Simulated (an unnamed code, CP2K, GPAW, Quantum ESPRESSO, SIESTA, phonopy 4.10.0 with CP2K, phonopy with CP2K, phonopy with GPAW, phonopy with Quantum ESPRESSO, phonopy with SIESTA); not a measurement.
# WC (Fm-3m): zone-centre modes from displaced atoms, part 3 of 3

Is this structure of WC (Fm-3m) stable at the zone centre, and do the programs agree?

Quantum ESPRESSO 7.5; DFT LDA, plane waves, GBRV ultrasoft pseudopotentials (first level; the others are named where they enter).

So far, highest optical zone-centre mode (no LO-TO term) (cm⁻¹): step 5 (from forces to phonons, Quantum ESPRESSO LDA (own cell)) 428; step 8 (from forces to phonons, GPAW LDA (own cell)) 418; step 12 (from forces to phonons, SIESTA LDA TZP (own cell)) 402.

## Step 15: Force constants by phonopy, CP2K LDA DZVP-MOLOPT-SR-GTH

Level of this step: DFT LDA, Gaussian and plane waves, DZVP-MOLOPT-SR-GTH basis, GTH pseudopotentials (phonopy 4.10.0 with CP2K).

File phonons.py:

```python
import numpy as np
import phonopy

ph = phonopy.load('phonopy_disp.yaml', produce_fc=False, is_nac=False)
f = np.load('forces.npy')
ph.forces = f - f.mean(axis=1, keepdims=True)
ph.produce_force_constants()
ph.symmetrize_force_constants()
ph.run_qpoints([[0, 0, 0]])
print('THz', np.round(ph.qpoints.frequencies[0], 3))
ph.set_irreps([0, 0, 0], degeneracy_tolerance=0.05)
ph.show_irreps()
```

Command:

```console
$ python phonons.py
```

Log:

```text
THz [-0.     0.     0.    10.484 10.484 10.484]

-------------------------------
  Irreducible representations
-------------------------------
q-point: [0. 0. 0.]
Point group: m-3m
Point group at q-point: m-3m

Original rotation matrices:

     1         2         3         4         5         6
 --------  --------  --------  --------  --------  --------
  1  0  0  -1  0  0   1  1  1  -1 -1 -1   0  1  0   0 -1  0
  0  1  0   0 -1  0   0  0 -1   0  0  1   1  0  0  -1  0  0
  0  0  1   0  0 -1  -1  0  0   1  0  0  -1 -1 -1   1  1  1

     7         8         9        10        11        12
 --------  --------  --------  --------  --------  --------
[...]
13        14        15        16        17        18
 --------  --------  --------  --------  --------  --------
[...]
37        38        39        40        41        42
[...]
43        44        45        46        47        48
[...]
Transformation matrix:

-0.500  0.000 -0.500
 0.000  0.500  0.500
 0.500  0.500  0.000

[...]
C4        S4       C4^2       sgh       C2        sgd
[...]
C4^2       sgh       C2        sgd       C3        S6
[...]
C2        sgd       C3        S6        C4        S4
[...]
C3        S6        C2        sgd       C3        S6
[...]
C4        S4        C3        S6        C4        S4
[...]
C3        S6        C2        sgd       C3        S6
 --------  --------  --------  --------  --------  --------
[...]
C2        sgd       C3        S6        C4        S4
 --------  --------  --------  --------  --------  --------
[...]
0  0 -1   0  0  1   0  0 -1   0  0  1   0  0 -1   0  0  1
  0 -1  0   0  1  0  -1  0  0   1  0  0   0  1  0   0 -1  0

Character table:

  1 (  -0.000): T1u
    ( 3,   0.0) ( 3, 180.0) ( 1,   0.0) ( 1, 180.0) ( 1, 180.0) ( 1,   0.0)
    ( 1,   0.0) ( 1, 180.0) ( 1, 180.0) ( 1,   0.0) ( 1, 180.0) ( 1,   0.0)
    ( 1, 180.0) ( 1,   0.0) ( 1, 180.0) ( 1,   0.0) ( 0,   0.0) ( 0,   0.0)
[...]
4 (  10.484): T1u
[...]
( 0,   0.0) ( 0,   0.0) ( 1, 180.0) ( 1,   0.0) ( 0,   0.0) ( 0,   0.0)
    ( 1, 180.0) ( 1,   0.0) ( 0,   0.0) ( 0,   0.0) ( 1,   0.0) ( 1, 180.0)
```

Numbers from this step:

| Property | Result |
| --- | --- |
| highest optical zone-centre mode (no LO-TO term) | 349.7 cm⁻¹ |
| lowest optical zone-centre mode | 349.7 cm⁻¹ |

No LO-TO term; unit eigenvectors of the mass-weighted matrix. The modes at Γ (shares of kinetic energy by element, %):

```
mode  frequency (cm⁻¹)  symmetry  W %  C %
   1               0.0       T1u   94    6
   2               0.0       T1u   94    6
   3               0.0       T1u   94    6
   4             349.7       T1u    6   94
   5             349.7       T1u    6   94
   6             349.7       T1u    6   94
```

The highest optical mode goes from 428 cm⁻¹ in the first level to 350 cm⁻¹ in the same cell.

## Step 16: Side by side: Quantum ESPRESSO LDA GBRV ultrasoft 45 (own cell) and CP2K LDA DZVP-MOLOPT-SR-GTH 800

Worked out from the results:

```
root-mean-square difference : 78.39 cm⁻¹
largest difference          : 78.39 cm⁻¹
```

Optical modes, paired by symmetry label. Frequencies side by side, by row:

```
q (reciprocal lattice)  mode  Quantum ESPRESSO LDA GBRV ultrasoft 45 (own cell) (cm⁻¹)  CP2K LDA DZVP-MOLOPT-SR-GTH 800 (cm⁻¹)
                 0 0 0     4                                                     428.1                                   349.7
                 0 0 0     5                                                     428.1                                   349.7
                 0 0 0     6                                                     428.1                                   349.7
```

The largest difference on the solved modes is 78.4 cm⁻¹, 18 % of the first level's highest frequency, on a mode that goes from 428 to 350 cm⁻¹. With one functional a miss of this size is no scatter between programs: it points to the atomic-orbital basis or the pseudopotentials of the second run.

## Step 17: All levels side by side

Results are set side by side.

Optical modes at the zone centre, no LO-TO term. Levels:

```
                                            level  volume (Å³/atom)  highest (cm⁻¹)  median (cm⁻¹)  lowest optical (cm⁻¹)  imaginary modes
Quantum ESPRESSO LDA GBRV ultrasoft 45 (own cell)             10.13           428.1          428.1                  428.1                0
                          GPAW LDA 650 (own cell)             10.05           417.7          417.7                  417.7                0
                        SIESTA LDA TZP (own cell)             10.28           402.2          402.2                  402.2                0
                  CP2K LDA DZVP-MOLOPT-SR-GTH 800             10.13           349.7          349.7                  349.7                0
```

The highest mode spans 349.7 to 428.1 cm⁻¹ over the rows.

## Step 18: Outcome

```json
{
 "space group after relaxation": "Fm-3m",
 "highest and lowest optical mode, Quantum ESPRESSO LDA GBRV ultrasoft 45 (own cell)": "428 and 428 cm⁻¹",
 "highest and lowest optical mode, GPAW LDA 650 (own cell)": "418 and 418 cm⁻¹",
 "highest and lowest optical mode, SIESTA LDA TZP (own cell)": "402 and 402 cm⁻¹",
 "highest and lowest optical mode, CP2K LDA DZVP-MOLOPT-SR-GTH 800": "350 and 350 cm⁻¹",
 "highest optical zone-centre mode (no LO-TO term) (first level)": "428.1 cm⁻¹"
}
```

What this shows: With Quantum ESPRESSO LDA the optical modes of WC at the zone centre lie at 428 cm⁻¹, so it is stable at Γ. In the first level's cell, CP2K LDA DZVP-MOLOPT-SR-GTH 800 misses Quantum ESPRESSO LDA GBRV ultrasoft 45 by 18 % of its highest frequency (root mean square). Each in its own relaxed cell, GPAW LDA 650 misses Quantum ESPRESSO LDA GBRV ultrasoft 45 by 2.4 %, and SIESTA LDA TZP, the farthest, misses it by 6.0 % of its highest frequency (root mean square). Of the further levels GPAW LDA 650 (own cell) and SIESTA LDA TZP (own cell) stand closest, 3.6 % apart by the same measure. No row of the table has an imaginary mode at the zone centre; other wavevectors were not solved. These are harmonic frequencies at zero temperature: anharmonic shifts and linewidths and thermal expansion are left out. Spin-orbit coupling is left out, which can matter for the heavy elements here. In a metal the frequencies hang on the k mesh and the smearing, most of all near Kohn anomalies. The unnamed code's run uses PAW files made for PBE under another functional. The structure comes from a database and need not be the phase that is stable at ambient conditions. The electrons are smeared by 0.0999611 and 0.1 eV in the forces, which acts like an electron temperature; in a metal or semimetal, modes can move by several per cent with it and with the k mesh.

Wall times in the study that this comes from, which may hold more runs than are used here (LDA, WC, 2 atoms), on shared hosts:

| program | run | k-mesh | cutoff | basis | supercell | hardware | wall time |
| --- | --- | --- | --- | --- | --- | --- | --- |
| unnamed code | SCF | 8×8×8 | 420 eV | – | – | 4 threads of Arm Neoverse V2 | 0.42 s |

[Host names and launcher messages were left out of these logs when they were recorded.]

[Logs are printed without paths, hosts, clocks, repeated set-up lines and the standing remarks that a program may print on its own settings, such as how far it seeks lower states.]

[Hosts, paths, dates, database ids (printed as entryN), source tags and the programs' standing remarks are cut or masked in the printed files.]
